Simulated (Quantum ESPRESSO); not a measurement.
# Calculated records

```xyz
4
Lattice="4.078 0.000 0.000 -2.039 3.532 0.000 0.000 0.000 6.643" Properties=species:S:1:pos:R:3 pbc="T T T" subject="CdS (Greenockite): modes at Γ and the response to a field" method="DFT LDA, scalar-relativistic, plane waves, GBRV ultrasoft pseudopotentials" program="Quantum ESPRESSO 7.5" settings_of_one_run="cutoff 40 Ry, 6×6×4 k-mesh, fixed occupations, response threshold 1.00e-18, field response on, q point (0, 0, 0)" notes="The database entry behind the starting cell differs from later determinations by our own check (about 0.35 % long). The field response is not converged in its k mesh. ε∞, the Born charges and what follows from them are probably not converged in the k mesh. These are harmonic frequencies at zero temperature: anharmonic shifts and linewidths and thermal expansion are left out." space_group_after_relaxation="P6_3mc" volume_per_atom="23.9 Å³" gap_on_the_k_mesh="0.984 eV" highest_optical_zone_centre_mode_no_lo_to_term="308.3 cm⁻¹" lowest_optical_zone_centre_mode="40.4 cm⁻¹" highest_mode_moved_by_the_lo_to_term_probably_not_converged_in_the_k_mesh="293.2 cm⁻¹" mean_high_frequency_dielectric_constant_probably_not_converged_in_the_k_mesh="7.90" largest_born_charge_in_size_third_of_the_trace_probably_not_converged_in_the_k_mesh="2.21 e" mean_static_dielectric_constant_probably_not_converged_in_the_k_mesh="11.1" imaginary_optical_modes_at_the_zone_centre_no_q_mesh_in_this_session="none"
Cd    0.000    2.354   -0.004
Cd    2.039    1.177    3.318
S     0.000    2.354    2.495
S     2.039    1.177    5.817
```

Wall times in the study that this comes from, which may hold more runs than are used here (LDA, CdS, 4 atoms, k-mesh 6×6×4), on shared hosts:

| program | run | cutoff | hardware | runs | wall time |
| --- | --- | --- | --- | --- | --- |
| Quantum ESPRESSO's pw.x | SCF | 40 Ry | 4 MPI ranks of Arm Neoverse V2 | 2 | 7.8 to 10 s each |
| Quantum ESPRESSO's pw.x | cell relaxation | 48 Ry | 4 MPI ranks of Arm Neoverse V2 | 2 | 69 s to 2 min each |
| Quantum ESPRESSO's ph.x | phonons by linear response | 40 Ry | 4 MPI ranks of Arm Neoverse V2 | 1 | 5.3 min |
| Quantum ESPRESSO's dynmat.x | zone-centre modes, IR and Raman | 40 Ry | 1 thread of Arm Neoverse V2 | 5 | 0.45 s each |
| Quantum ESPRESSO's dynmat.x | zone-centre modes, IR and Raman (altered settings) | 40 Ry | 1 thread of Arm Neoverse V2 | 1 | 0.45 s |

Each time is that of one step. Some steps read the files of earlier runs, which need not all be listed here.

[Host names and launcher messages were left out of these logs when they were recorded.]

[Logs are printed without paths, hosts, clocks, repeated set-up lines and the standing remarks that a program may print on its own settings, such as how far it seeks lower states.]

[Hosts, paths, dates, database ids (printed as entryN), source tags and the programs' standing remarks are cut or masked in the printed files.]
